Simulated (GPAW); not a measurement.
# TiSe2 (model structure): what the settings do to the optical spectrum, part 2 of 2

How far do the settings move the optical read-outs of TiSe2 (model structure)? The cell was made here by substitution or stacking, whether or not such a phase is known. The cell given below was relaxed beforehand with the unnamed code.

GPAW 26.7.0; DFT, PBE, plane-wave PAW (GPAW data sets), scalar-relativistic, RPA, optical limit.

So far. Step 4 (Dielectric function, RPA): The most distinct maxima of the absorbance of the free sheet, E ∥ x lie at 1.31, 3.64, 4.75 and 9.55 eV, the highest at 3.64 eV. Step 5 (Fewer bands): The strongest peak stays at 3.62 eV.

## (7) Broadening, 0.02 eV (continued)

The absorbance of the free sheet has structure finer than the step of the table below, so its rows give means over 0.25 eV, whole bins alone (the curve runs from 0.619 to 9.96 eV). Peaks (eV: height): base run 1.314: 12.5, 3.636: 13.3, 4.746: 11.5, 9.549: 11.0; broadening, 0.02 eV 1.144: 16.4, 1.348: 21.0, 3.594: 17.4, 4.200: 12.4, 4.700: 13.5, 8.704: 11.5, 9.483: 12.3.

The runs together. Table of absorbance of the free sheet by photon energy; means over each step:

```tsv
photon energy (eV)	base run (%)	broadening, 0.02 eV (%)
0.75	4.29	4.28
1.00	8.31	9.28
1.25	12.0	14.9
1.50	7.18	5.57
1.75	4.75	4.50
2.00	3.70	2.49
2.25	3.94	3.37
2.50	5.48	6.09
2.75	5.36	4.93
3.00	5.68	4.90
3.25	8.04	7.85
3.50	11.9	13.4
3.75	12.2	13.0
4.00	10.4	10.1
4.25	10.4	10.5
4.50	10.9	11.2
4.75	11.1	11.9
5.00	9.26	8.95
5.25	8.75	9.27
5.50	7.08	6.81
5.75	5.25	4.64
6.00	4.39	3.92
6.25	4.10	4.09
6.50	3.27	2.58
6.75	3.34	2.73
7.00	4.35	4.01
7.25	6.02	6.09
7.50	7.27	7.90
7.75	6.55	5.96
8.00	7.57	7.91
8.25	8.24	8.40
8.50	8.28	7.83
8.75	9.14	9.51
9.00	9.46	9.64
9.25	9.87	9.79
9.50	10.8	11.4
9.75	10.8	11.1
```

## (8) Coarser mesh, 12×12×1

A change of the response mesh tests the sum over the zone.

This step: DFT, PBE, plane-wave PAW (GPAW data sets), scalar-relativistic, bands at fixed density (GPAW 26.7.0).

Input file nscf.py:

```python
from ase.dft.bandgap import bandgap
from gpaw import GPAW, FermiDirac

calc = GPAW('gs.gpw').fixed_density(kpts={'size': (12, 12, 1), 'gamma': True}, nbands=37, convergence={'bands': 31},
                                    occupations=FermiDirac(0.05), txt='nscf.txt')
print('gap (eV)', bandgap(calc, output=None)[0])
print('direct gap (eV)', bandgap(calc, direct=True, output=None)[0])
calc.write('full.gpw', mode='all')
```

On the command line:

```
$ OMP_NUM_THREADS=1 python nscf.py
```

Numbers of over 12 decimals in the logs are rounded to 6 here.

The log of the run:

```text
Diagonalizing LCAO Hamiltonian
Converting LCAO to pw mode
convergence criteria:
- Maximum integral of absolute [eigenst]ate change: 4e-08 eV^2 / valence electron
maximum number of iterations: 150

SCF iterations
|iter     |      energy | eigst |  dens |
|iter:   1||             | +2.54 |       |
|iter:   2||             | +1.20 |       |
|iter:   3||             | +0.19 |       |
[...]
|iter:   9||             | -5.85 |       |
|iter:  10||             | -6.64 |       |
|iter:  11||             | -7.49c|       |
SCF steps: 11
  __  _  _
 | _ |_)|_||  |
 |__||  | ||/\| - 26.7.0

Versions:
  Python: 3.12.14
  ASE:    3.29.0
  Numpy:  2.5.5
  Scipy:  1.18.1
  Libxc:  7.0.0

Input parameters:
  mode=PW(ecut=400.0),
  convergence={'bands': 31},
  gpts=array([18, 18, 90]),
  kpts=MonkhorstPack(size=(12, 12, 1), gamma=True),
  maxiter=150,
  nbands=37,
  occupations=Occupations(name='fermi-dirac', width=0.05, fixmagmom=False),
  parallel={},
  xc=XC(name='PBE')

--- standard output ---
gap (eV) 0.0
direct gap (eV) 0.0
```

## (9) Dielectric function on the coarser mesh, 12×12×1

The spectrum is a sum over the zone, so the mesh is the first thing to converge.

This step: DFT, PBE, plane-wave PAW (GPAW data sets), scalar-relativistic, RPA, optical limit (GPAW 26.7.0).

Input file df.py:

```python
from gpaw.response.df import DielectricFunction

df = DielectricFunction('full.gpw', frequencies={'type': 'nonlinear', 'domega0': 0.03, 'omega2': 8},
                        ecut=50,
                        eta=0.1,
                        nbands=31,
                        truncation='2D',
                        rate=0.2,
                        txt='df.txt')
for direction in ['x']:
    df.get_polarizability(xc='RPA', direction=direction, filename=f'df_{direction}.csv')
```

On the command line:

```
$ OMP_NUM_THREADS=1 python df.py
```

The log of the run:

```text
Using integrator: PointIntegrator
NonLinearFrequencyDescriptor(from 0.000 to 70.275 eV, 506 points)
Nonperiodic BCs:  [False False  True]
Using integrator: PointIntegrator
NonLinearFrequencyDescriptor(from 0.000 to 70.275 eV, 506 points)
Nonperiodic BCs:  [False False  True]
Using integrator: PointIntegrator

Calculating chi0 body with:
    Ground state adapter containing:
    Number of spins: 1
    Number of kpoints: 144
    Number of irreducible kpoints: 74
    Number of completely occupied states: 10
    Number of partially occupied states: 14

[...]
Integral kind: spectral function wings

Calculating drude chi0 with:
    Number of frequency points:506
    Plasma frequency decay rate: 0.2 eV

    Ground state adapter containing:
    Number of spins: 1
    Number of kpoints: 144
    Number of irreducible kpoints: 74
    Number of completely occupied states: 10
    Number of partially occupied states: 14

Symmetries of q_c:
    Direct symmetries (Uq -> q): 1
    Indirect symmetries (TUq -> q): 1
In total 2 allowed symmetries.

74 groups of equivalent kpoints. 48.611111% reduction.

Integral kind: intraband
Plasma frequency:
[[1.19+0.j 0.  +0.j 0.  +0.j]
 [0.  +0.j 1.19-0.j 0.  -0.j]
 [0.  +0.j 0.  -0.j 0.01-0.j]]
```

The sum runs over mesh points 0.17 Å⁻¹ apart with no interpolation, so peaks are partly noise of the mesh, and the Drude plasma energy, a sum over the Fermi surface, isn't converged.

The absorbance of the free sheet has structure finer than the step of the table below, so its rows give means over 0.25 eV, whole bins alone (the curve runs from 0.619 to 9.96 eV). Peaks (eV: height): base run 1.314: 12.5, 3.636: 13.3, 4.746: 11.5, 9.549: 11.0; dielectric function on the coarser mesh, 12×12×1 0.651: 6.00, 1.144: 15.6, 1.840: 7.36, 3.552: 13.0, 3.850: 13.0, 4.516: 11.6.

The runs together. Absorbance of the free sheet against photon energy; means over each step:

```tsv
photon energy (eV)	base run (%)	dielectric function on the coarser mesh, 12×12×1 (%)
0.75	4.29	5.08
1.00	8.31	10.3
1.25	12.0	10.9
1.50	7.18	4.46
1.75	4.75	5.81
2.00	3.70	4.40
2.25	3.94	3.50
2.50	5.48	5.13
2.75	5.36	5.82
3.00	5.68	5.78
3.25	8.04	7.60
3.50	11.9	12.1
3.75	12.2	12.0
4.00	10.4	10.8
4.25	10.4	10.0
4.50	10.9	11.2
4.75	11.1	10.8
5.00	9.26	9.51
5.25	8.75	8.75
5.50	7.08	7.02
5.75	5.25	5.14
6.00	4.39	4.66
6.25	4.10	4.01
6.50	3.27	3.23
6.75	3.34	3.83
7.00	4.35	3.77
7.25	6.02	6.27
7.50	7.27	7.28
7.75	6.55	6.82
8.00	7.57	7.24
8.25	8.24	8.70
8.50	8.28	8.06
8.75	9.14	8.62
9.00	9.46	9.71
9.25	9.87	10.3
9.50	10.8	10.9
9.75	10.8	10.8
```

## (10) Outcome

```json
{"strongest absorbance peak": "3.62 eV", "peak absorbance": "13.3 %"}
```

**Reading.** In the base run the highest peak of the absorbance, the carriers’ rise at the lowest energies apart, is 13.3 % of normally incident light, at 3.62 eV (E ∥ x, up to 10 eV). The carriers' damping of 0.2 eV is typed, not computed; it shapes the response at the lowest energies. The run has no spin polarisation; magnetic order or correlation, untested here, could change the spectrum. The sum runs over mesh points, so small or evenly spaced maxima can still be ripples of the mesh. The curves end at 10 eV, about where the summed bands run out. GPAW gives the polarisability directly, with the Coulomb interaction cut off across the sheet. In this version of GPAW the matrix elements of the optical limit are incomplete, which can lower ε − 1 by up to a tenth where first-row anions or d states rule, and shift it by more in d metals. GPAW's carrier term has the form −ωp²/(ω + i·rate)², which damps like twice the rate and fails at low energy, so the curves leave the lowest energies out.

[Machine, clock and banner lines and Python warnings are left out of the logs.]

[Logs are printed without paths, hosts, clocks, repeated set-up lines and the standing remarks that a program may print on its own settings, such as how far it seeks lower states.]

[Hosts, paths, dates, database ids (printed as entryN), source tags and the programs' standing remarks are cut or masked in the printed files.]
